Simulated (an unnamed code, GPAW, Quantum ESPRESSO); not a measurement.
# The (110) face of bcc Na (4-atom slab): surface electronic structure, part 2 of 3

Aim: the bands that angle-resolved photoemission would see on the (110) face of bcc Na (4-atom slab), and the vacuum level.

unnamed code, Quantum ESPRESSO 7.5 and GPAW 26.7.0; DFT, PBE, plane-wave PAW, default files, scalar-relativistic (the session's first sound run).

So far, work function, upper face (eV): step 3 (relaxation) 2.84.

## 4. Layer-resolved bands, DOS and potential (continued)

The planar mean, electrostatic potential oscillates, so the rows of the table below give means over windows of 1 Å about each position, cut where the curve ends. Its maxima inside the range that stand out by 2 % of the span (Å: eV): 8.5: 1.70, 11.5: 1.93, 14.6: 1.70. Its minima: 7.2: -5.76, 10.1: -5.63, 13.0: -5.63, 15.9: -5.76.

From the Fermi level. The planar mean, electrostatic potential by z; means over each step:

| z (Å) | planar mean, electrostatic potential (eV) |
| --- | --- |
| 0 | 2.83 |
| 1 | 2.83 |
| 2 | 2.83 |
| 3 | 2.82 |
| 4 | 2.77 |
| 5 | 2.49 |
| 6 | 1.14 |
| 7 | -3.99 |
| 8 | 0.177 |
| 9 | 0.885 |
| 10 | -4.06 |
| 11 | 0.794 |
| 12 | 1.07 |
| 13 | -4.02 |
| 14 | 0.579 |
| 15 | 0.534 |
| 16 | -4.12 |
| 17 | 0.878 |
| 18 | 2.44 |
| 19 | 2.76 |
| 20 | 2.82 |
| 21 | 2.83 |
| 22 | 2.83 |

The spectra weight each projected shell by its atomic cross section (Dirac–Hartree–Slater) and angular factor, for linear light with the analyser at 30° from the polarisation. Broadening, on top of any smearing of the DOS itself: a Gaussian of 0.35 eV and a Lorentzian of 0.05 eV plus 0.03 times the binding energy (full widths), Fermi edge at 300 K. Each atom is damped by exp[−depth/(λ cos θ)], θ = 0° from the normal, λ from the universal curve. Curves are cut 10 eV under the photon energy, above any shell that the free atom's threshold puts out of reach, or at the lower edge of the window: 11.2 eV at 21.2 eV, 27.2 eV at 150 eV, 27.2 eV at 400 eV, 27.2 eV at 1486.7 eV and 27.2 eV at 8047.8 eV. A star in tables and legends marks shells that hold the states left over by the projection (0.6 % of the filled ones), a stand-in for orbitals that the files don't project on. Dipole terms alone, which is rough above 3 keV; no background, satellites or final-state effects.

Share of each shell in the spectrum's area (%), by photon energy:

| shell | 21.2 eV | 150 eV | 400 eV | 1486.7 eV | 8047.8 eV |
| --- | --- | --- | --- | --- | --- |
| Na 3s | 98.9 | 0.5 | 1.1 | 4.6 | 24.4 |
| Na 2p | 0.0 | 99.5 | 98.9 | 95.4 | 75.6 |

Cross sections used, in Mb an electron:

| shell | 21.2 eV | 150 eV | 400 eV | 1486.7 eV | 8047.8 eV |
| --- | --- | --- | --- | --- | --- |
| Na 3s | 0.098 | 0.0082 | 0.0015 | 8.5e-5 | 8.8e-7 |
| Na 2p | - | 0.35 | 0.028 | 4.4e-4 | 9.0e-7 |

Regions along c: top from 14.5 to 19.9 Å, middle from 10.1 to 13.0 Å. The middle region lies between layers and holds no atom.

States with weight above 0.08 nearest the zero at (½,0) of the zone, within the window kept, -3.0 to 2.8 eV (levels that the program groups as degenerate share a row):

| E (eV) | weight, total | weight, top | weight, middle |
| --- | --- | --- | --- |
| 0.83 | 1.00 | 0.15 | 0.35 |
| 1.28 | 1.00 | 0.14 | 0.38 |
| 1.30 | 1.00 | 0.33 | 0.05 |
| 1.82 | 1.00 | 0.32 | 0.04 |
| 2.25 | 1.00 | 0.31 | 0.33 |
| 2.76 | 1.00 | 0.32 | 0.32 |

States with weight above 0.08 nearest the zero at Γ of the zone, within the window kept, -3.0 to 2.8 eV (levels that the program groups as degenerate share a row):

| E (eV) | weight, total | weight, top | weight, middle |
| --- | --- | --- | --- |
| -3.04 | 1.00 | 0.15 | 0.37 |
| -2.51 | 1.00 | 0.33 | 0.04 |
| -1.52 | 1.00 | 0.32 | 0.33 |
| -0.32 | 1.00 | 0.30 | 0.11 |
| 0.79 | 1.00 | 0.33 | 0.16 |
| 2.15 | 1.00 | 0.31 | 0.12 |
| 2.50 | 1.00 | 0.12 | 0.03 |

States with weight above 0.08 nearest the zero at (0,½) of the zone, within the window kept, -3.0 to 2.8 eV (levels that the program groups as degenerate share a row):

| E (eV) | weight, total | weight, top | weight, middle |
| --- | --- | --- | --- |
| 0.04 | 2.00 | 0.29 | 0.73 |
| 0.53 | 2.00 | 0.66 | 0.10 |
| 1.58 | 2.00 | 0.62 | 0.65 |
| 2.73 | 2.00 | 0.63 | 0.20 |

States with weight above 0.08 nearest the zero at (½,½) of the zone, within the window kept, -3.0 to 2.8 eV (levels that the program groups as degenerate share a row):

| E (eV) | weight, total | weight, top | weight, middle |
| --- | --- | --- | --- |
| 0.04 | 2.00 | 0.29 | 0.73 |
| 0.53 | 2.00 | 0.66 | 0.10 |
| 1.58 | 2.00 | 0.62 | 0.65 |
| 2.73 | 2.00 | 0.63 | 0.20 |

The largest force component on a free atom is 0.002 eV/Å, so the atoms are at rest for these settings too. At the Fermi level the DOS is 2.02 states/eV a cell, and on the broadened curves Na 3s holds 89 % of the total there.

## 5. Quantum ESPRESSO: self-consistent run

This step: DFT, PBE, plane waves, ultrasoft GBRV pseudopotentials, scalar-relativistic (Quantum ESPRESSO 7.5).

The main run's cell is run in Quantum ESPRESSO, with other potentials, to see which digits hang on the program.

scf.in

```
&control
  calculation = 'scf'
  prefix = 'pes'
  outdir = './tmp'
  pseudo_dir = './pp'
  tprnfor = .true.
/
&system
  ibrav = 0
  nat = 4
  ntyp = 1
  ecutwfc = 40.0
  ecutrho = 200.0
  occupations = 'smearing'
  nbnd = 28
  smearing = 'fd'
  degauss = 0.00367
/
&electrons
  conv_thr = 4e-09
  mixing_beta = 0.3
  electron_maxstep = 120
  mixing_mode = 'local-TF'
/
ATOMIC_SPECIES
Na 22.9898 na_pbe_v1.5.uspp.F.UPF
CELL_PARAMETERS angstrom
 3.708320779 -0.000000000 0.000000000
 -4.944427705 3.496238359 0.000000000
 0.000000000 0.000000000 23.083493711
ATOMIC_POSITIONS crystal
Na 1.000000000 1.000000000 0.689820983
Na 1.000000000 0.500000000 0.565584336
Na 1.000000000 1.000000000 0.434415664
Na 1.000000000 0.500000000 0.310179017
K_POINTS automatic
18 18 1 0 0 0
```

On the command line:

```console
OMP_NUM_THREADS=1 mpirun -n 8 pw.x -nk 8 -in scf.in > scf.out
```

Numbers from this step:

- free energy: -5188.6339 eV
- Fermi energy: -0.5526 eV

## 6. Quantum ESPRESSO: planar potential

pp.x writes the bare plus Hartree potential and average.x takes its planar mean, whose flat part in the vacuum is the vacuum level.

pp.in

```
&inputpp
  prefix = 'pes'
  outdir = './tmp'
  filplot = 'v.dat'
  plot_num = 11
/
```

average.in

```
1
v.dat
1.0
400
3
3.779
```

On the command line:

```console
OMP_NUM_THREADS=1 pp.x -in pp.in > pp.out
OMP_NUM_THREADS=1 average.x < average.in > average.out
```

This step gave:

* work function, upper face: 2.832 eV
* work function, lower face: 2.832 eV

From the Fermi level. Planar mean, electrostatic potential against z:

z (Å), planar mean, electrostatic potential (eV) and a bar:
```
      0.0        2.8 ###
      0.5        2.8 ###
      1.0        2.8 ###
      1.5        2.8 ###
      2.0        2.8 ###
      2.5        2.8 ###
      3.0        2.8 ###
      3.5        2.8 ###
      4.0        2.8 ###
      4.5        2.7 ###
      5.0        2.5 ##
      5.5        2.1 ##
      6.0        1.3 #
      6.5        1.5 #
      7.0       21.2 ############################
      7.5       15.2 ####################
      8.0        0.7 
      8.5        1.7 #
      9.0        1.2 #
      9.5        6.3 #######
     10.0       23.1 ##############################
     10.5        8.8 ###########
     11.0        1.2 #
     11.5        1.9 ##
     12.0        1.4 #
     12.5        5.1 ######
     13.0       22.9 ##############################
     13.5       10.2 #############
     14.0        1.0 
     14.5        1.7 #
     15.0        1.0 
     15.5       11.2 ##############
     16.0       22.6 #############################
     16.5        4.0 ####
     17.0        1.1 #
     17.5        2.0 ##
     18.0        2.5 ##
     18.5        2.7 ###
     19.0        2.8 ###
     19.5        2.8 ###
     20.0        2.8 ###
     20.5        2.8 ###
     21.0        2.8 ###
     21.5        2.8 ###
     22.0        2.8 ###
     22.5        2.8 ###
     23.0        2.8 ###
```

## 7. Projected DOS and spectra

projwfc.x splits the states by atom and shell, which the spectra need, since each shell has its own cross section.

projwfc.in

```
&projwfc
  prefix = 'pes'
  outdir = './tmp'
  filpdos = 'pes'
  ngauss = 0
  degauss = 0.01102
  DeltaE = 0.05
  Emin = -30.55
  Emax = 11.45
/
```

On the command line:

```console
OMP_NUM_THREADS=1 mpirun -n 8 projwfc.x -in projwfc.in > projwfc.out
```

This step gave:

```
share of occupied states in no projected shell : 0.0055 of the occupied states in the window
DOS at the Fermi level                         : 2.020 states/eV/cell
```

The DOS has structure finer than the step of the table below, so its rows give means over 1 eV, whole bins alone (the curve runs from -27.2 to 3.93 eV). Peaks (eV: height): total -25.1: 56.6; Na 3s -1.3: 1.73, -0.9: 1.74, -0.3: 2.10; Na 2p -25.1: 56.6.

* holds the states left over by the projection beside any projected weight of its own. The DOS by E, zero at the Fermi level; means over each step; values in states/eV/cell:

| E (eV) | total | Na 3s | Na 3p* | Na 2p |
| --- | --- | --- | --- | --- |
| -26 | 0.0350 | 1.3e-5 | 0 | 0.0350 |
| -25 | 24.0 | 0.00970 | 0 | 24.0 |
| -24 | 0.00114 | 0 | 0 | 0.00114 |
| -23 | 0 | 0 | 0 | 0 |
| -22 | 0 | 0 | 0 | 0 |
| -21 | 0 | 0 | 0 | 0 |
| -20 | 0 | 0 | 0 | 0 |
| -19 | 0 | 0 | 0 | 0 |
| -18 | 0 | 0 | 0 | 0 |
| -17 | 0 | 0 | 0 | 0 |
| -16 | 0 | 0 | 0 | 0 |
| -15 | 0 | 0 | 0 | 0 |
| -14 | 0 | 0 | 0 | 0 |
| -13 | 0 | 0 | 0 | 0 |
| -12 | 0 | 0 | 0 | 0 |
| -11 | 0 | 0 | 0 | 0 |
| -10 | 0 | 0 | 0 | 0 |
| -9 | 0 | 0 | 0 | 0 |
| -8 | 0 | 0 | 0 | 0 |
| -7 | 0 | 0 | 0 | 0 |
| -6 | 0 | 0 | 0 | 0 |
| -5 | 0 | 0 | 0 | 0 |
| -4 | 0 | 0 | 0 | 0 |
| -3 | 0.316 | 0.315 | 0.00176 | 0 |
| -2 | 1.08 | 1.06 | 0.0141 | 0 |
| -1 | 1.61 | 1.55 | 0.0576 | 0 |
| 0 | 2.13 | 1.85 | 0.286 | 0 |
| 1 | 2.62 | 1.25 | 1.38 | 0 |
| 2 | 3.00 | 0.859 | 2.14 | 0 |
| 3 | 3.79 | 0.385 | 3.41 | 0 |

## 8. Quantum ESPRESSO: bands

The bands are solved at chosen points on the fixed potential, and their plane-wave coefficients give each state's share by layer.

bands.in

```
&control
  calculation = 'bands'
  prefix = 'pes'
  outdir = './tmp'
  pseudo_dir = './pp'
  verbosity = 'high'
/
&system
  ibrav = 0
  nat = 4
  ntyp = 1
  ecutwfc = 40.0
  ecutrho = 200.0
  occupations = 'smearing'
  nbnd = 28
  smearing = 'fd'
  degauss = 0.00367
/
&electrons
  conv_thr = 4e-09
  mixing_beta = 0.3
  electron_maxstep = 120
  mixing_mode = 'local-TF'
  diago_full_acc = .true.
/
ATOMIC_SPECIES
Na 22.9898 na_pbe_v1.5.uspp.F.UPF
CELL_PARAMETERS angstrom
 3.708320779 -0.000000000 0.000000000
 -4.944427705 3.496238359 0.000000000
 0.000000000 0.000000000 23.083493711
ATOMIC_POSITIONS crystal
Na 1.000000000 1.000000000 0.689820983
Na 1.000000000 0.500000000 0.565584336
Na 1.000000000 1.000000000 0.434415664
Na 1.000000000 0.500000000 0.310179017
K_POINTS crystal
40
 0.50000000 0.00000000 0.00000000 1
 0.45833333 0.00000000 0.00000000 1
 0.41666667 0.00000000 0.00000000 1
 0.37500000 0.00000000 0.00000000 1
 0.33333333 0.00000000 0.00000000 1
 0.29166667 0.00000000 0.00000000 1
 ! [... 32 more points ...]
 0.05000000 0.05000000 0.00000000 1
 0.02500000 0.02500000 0.00000000 1
```

On the command line:

```console
OMP_NUM_THREADS=1 mpirun -n 8 pw.x -nk 8 -in bands.in > bands.out
```

A(k,E), total over k along the path and E. Zero: Fermi level.

Values in eV⁻¹, 12 rows by 16 columns, each cell a mean:
```
2.62 2.63 1.07 1.79 1.83 1.42 2.00 2.16 1.36 1.28 1.91 1.62 1.57 1.94 1.27 2.01
3.04 2.67 0.88 0.40 0.37 1.26 1.96 1.81 1.06 1.05 2.00 1.15 0.57 0.26 0.91 1.91
1.14 1.05 0.94 0.93 0.93 0.87 2.09 1.64 0.61 1.03 2.02 0.93 0.85 1.04 0.87 1.64
0.06 0.62 0.96 1.00 1.04 0.78 1.82 1.45 0.84 1.24 1.02 0.98 0.91 1.06 0.79 1.48
0.03 0.13 1.07 0.92 0.91 1.26 0.44 0.75 1.82 0.91 0.12 1.21 0.99 0.82 1.06 0.91
0.01 0.02 0.95 0.94 0.91 1.14 0.04 0.05 0.11 0.05 0.02 0.69 1.15 0.80 1.38 0.11
0.01 0.01 0.15 1.40 1.44 0.20 0.02 0.02 0.02 0.02 0.01 0.05 1.09 1.65 0.49 0.02
0.01 0.01 0.02 0.07 0.08 0.02 0.01 0.01 0.01 0.01 0.01 0.02 0.06 0.09 0.03 0.01
0.00 0.01 0.01 0.02 0.02 0.01 0.01 0.01 0.01 0.01 0.01 0.01 0.02 0.02 0.01 0.01
0.00 0.00 0.01 0.01 0.01 0.01 0.01 0.01 0.00 0.00 0.00 0.01 0.01 0.01 0.01 0.01
0.00 0.00 0.00 0.01 0.01 0.00 0.00 0.00 0.00 0.00 0.00 0.00 0.01 0.01 0.01 0.00
0.00 0.00 0.00 0.00 0.00 0.00 0.00 0.00 0.00 0.00 0.00 0.00 0.00 0.00 0.00 0.00
```
Columns: k along the path (Å⁻¹) from 0 to 5.53 (not evenly spaced); rows upwards: E (eV) from -7.7 to 2.86.

Peaks of A(k,E) at the labelled points: for each region the eleven nearest the zero at most, each over 6 % of that point's highest, and the highest may be left out; weight and spread sum the levels within three half widths or 0.3 eV, so near peaks share levels. Peaks of the spectral function, the first 40 of 72 rows:

| point | weight on | E (eV) | A (1/eV) | weight near the peak | rms spread of levels (eV) |
| --- | --- | --- | --- | --- | --- |
| (½,0) | total | 0.84 | 4.247 | 1 | 0 |
| (½,0) | total | 1.3 | 8.023 | 2 | 0.011 |
| (½,0) | total | 1.82 | 4.354 | 1 | 0 |
| (½,0) | total | 2.24 | 4.273 | 1 | 0 |
| (½,0) | total | 2.76 | 4.212 | 1 | 0 |
| (½,0) | top | 0.84 | 0.704 | 0.159 | 0 |
| (½,0) | top | 1.3 | 1.975 | 0.488 | 0.01 |
| (½,0) | top | 1.82 | 1.424 | 0.332 | 0 |
| (½,0) | top | 2.24 | 1.329 | 0.312 | 0 |
| (½,0) | top | 2.76 | 1.338 | 0.319 | 0 |
| (½,0) | middle | 0.84 | 1.533 | 0.371 | 0 |
| (½,0) | middle | 1.28 | 1.808 | 0.443 | 0.007 |
| (½,0) | middle | 1.82 | 0.304 | 0.05 | 0 |
| (½,0) | middle | 2.24 | 1.408 | 0.343 | 0 |
| (½,0) | middle | 2.76 | 1.339 | 0.323 | 0 |
| Γ | total | -3.04 | 4.083 | 1 | 0 |
| Γ | total | -2.52 | 4.062 | 1 | 0 |
| Γ | total | -1.52 | 4.039 | 1 | 0 |
| Γ | total | -0.32 | 4.032 | 1 | 0 |
| Γ | total | 0.78 | 3.985 | 1 | 0 |
| Γ | total | 2.16 | 4.194 | 1 | 0 |
| Γ | total | 2.52 | 4.162 | 1 | 0 |
| Γ | top | -3.04 | 0.661 | 0.157 | 0 |
| Γ | top | -2.52 | 1.361 | 0.339 | 0 |
| Γ | top | -1.52 | 1.284 | 0.318 | 0 |
| Γ | top | -0.32 | 1.23 | 0.305 | 0 |
| Γ | top | 0.78 | 1.326 | 0.334 | 0 |
| Γ | top | 2.16 | 1.24 | 0.304 | 0 |
| Γ | top | 2.52 | 0.512 | 0.113 | 0 |
| Γ | middle | -3.04 | 1.513 | 0.378 | 0 |
| Γ | middle | -2.52 | 0.241 | 0.05 | 0 |
| Γ | middle | -1.52 | 1.32 | 0.33 | 0 |
| Γ | middle | -0.32 | 0.493 | 0.121 | 0 |
| Γ | middle | 0.78 | 0.635 | 0.16 | 0 |
| Γ | middle | 2.16 | 0.534 | 0.132 | 0 |
| Γ | middle | 2.52 | 0.156 | 0.032 | 0 |
| (0,½) | total | 0.04 | 8.17 | 2 | 0 |
| (0,½) | total | 0.52 | 8.153 | 2 | 0 |
| (0,½) | total | 1.58 | 8.072 | 2 | 0 |
| (0,½) | total | 2.74 | 8.043 | 2 | 0 |

Levels are drawn here with a half width of 0.08 eV, so heights of A(k,E) don't compare between steps with other widths.

## 9. The same cell in GPAW

This step: DFT, PBE, PAW datasets of GPAW, plane waves, scalar-relativistic (GPAW 26.7.0).

GPAW, with its own PAW datasets and plane waves, is a further check on the main run's cell.

run.py

```python
import json
import numpy as np
from ase import Atoms
from ase.parallel import paropen
from gpaw import GPAW, PW, FermiDirac, Mixer, MixerDif, setup_paths

atoms = Atoms(['Na', 'Na', 'Na', 'Na'],
              cell=[[3.708321, -0.0, 0.0], [-4.944428, 3.496238, 0.0], [0.0, 0.0, 23.083494]],
              scaled_positions=[[1.0, 1.0, 0.689821], [1.0, 0.5, 0.565584], [1.0, 1.0, 0.434416], [1.0, 0.5, 0.310179]],
              pbc=(True, True, True))
params = dict(mode=PW(420),
              xc='PBE',
              kpts={'size': (18, 18, 1), 'gamma': True},
              occupations=FermiDirac(0.05),
              nbands=-10,
              maxiter=200,
              txt='gs.txt',
              mixer=Mixer(0.05, 8, 80))
atoms.calc = calc = GPAW(**params)
atoms.get_potential_energy()
ef = calc.get_fermi_level()
nk, ns = len(calc.get_ibz_k_points()), calc.get_number_of_spins()
out = dict(free=atoms.get_potential_energy(force_consistent=True), ef=ef, nel=calc.get_number_of_electrons(), cell=atoms.cell[:], frac=atoms.get_scaled_positions(wrap=False),
           eig=[[calc.get_eigenvalues(k, s) for k in range(nk)] for s in range(ns)], forces=atoms.get_forces(apply_constraint=False))
out['v'] = calc.get_electrostatic_potential().mean(axis=(0, 1))
out['site_potential'] = calc.get_atomic_electrostatic_potentials()
dos = calc.dos(shift_fermi_level=False)
e = ef + np.arange(-30, 12, 0.05)
out['e'], out['dos'] = e - ef, dos.raw_dos(e, width=0.15)
kpts = [[0.5, 0.0, 0.0], [0.458333, 0.0, 0.0], [0.416667, 0.0, 0.0], [0.375, 0.0, 0.0], ..., [0.025, 0.025, 0.0]]  # list cut here
bands = calc.fixed_density(kpts=kpts, symmetry='off', txt='bands.txt', convergence={'bands': -2})
out['band_e'] = [[bands.get_eigenvalues(k, s) for k in range(len(kpts))] for s in range(ns)]
bands.write('bands.gpw', mode='all')
with paropen('out.json', 'w') as f:
    json.dump(out, f, default=lambda a: a.tolist())
```

On the command line:

```console
OMP_NUM_THREADS=1 mpirun -n 8 gpaw python run.py > run.log
```

Numbers from this step:

| Quantity | Value |
| --- | --- |
| free energy | -4.957 eV |
| Fermi energy | -1.208 eV |
| work function, upper face | 2.833 eV |
| work function, lower face | 2.833 eV |
| DOS at the Fermi level | 2.002 states/eV/cell |

[end of part 2 of 3]

[Logs are printed without paths, hosts, clocks, repeated set-up lines and the standing remarks that a program may print on its own settings, such as how far it seeks lower states.]

[Hosts, paths, dates, database ids (printed as entryN), source tags and the programs' standing remarks are cut or masked in the printed files.]

[Maps of the electrostatic potential energy from the unnamed code leave out the sawtooth potential of an applied field or a dipole correction, so their vacuum need not be flat; work functions include it.]
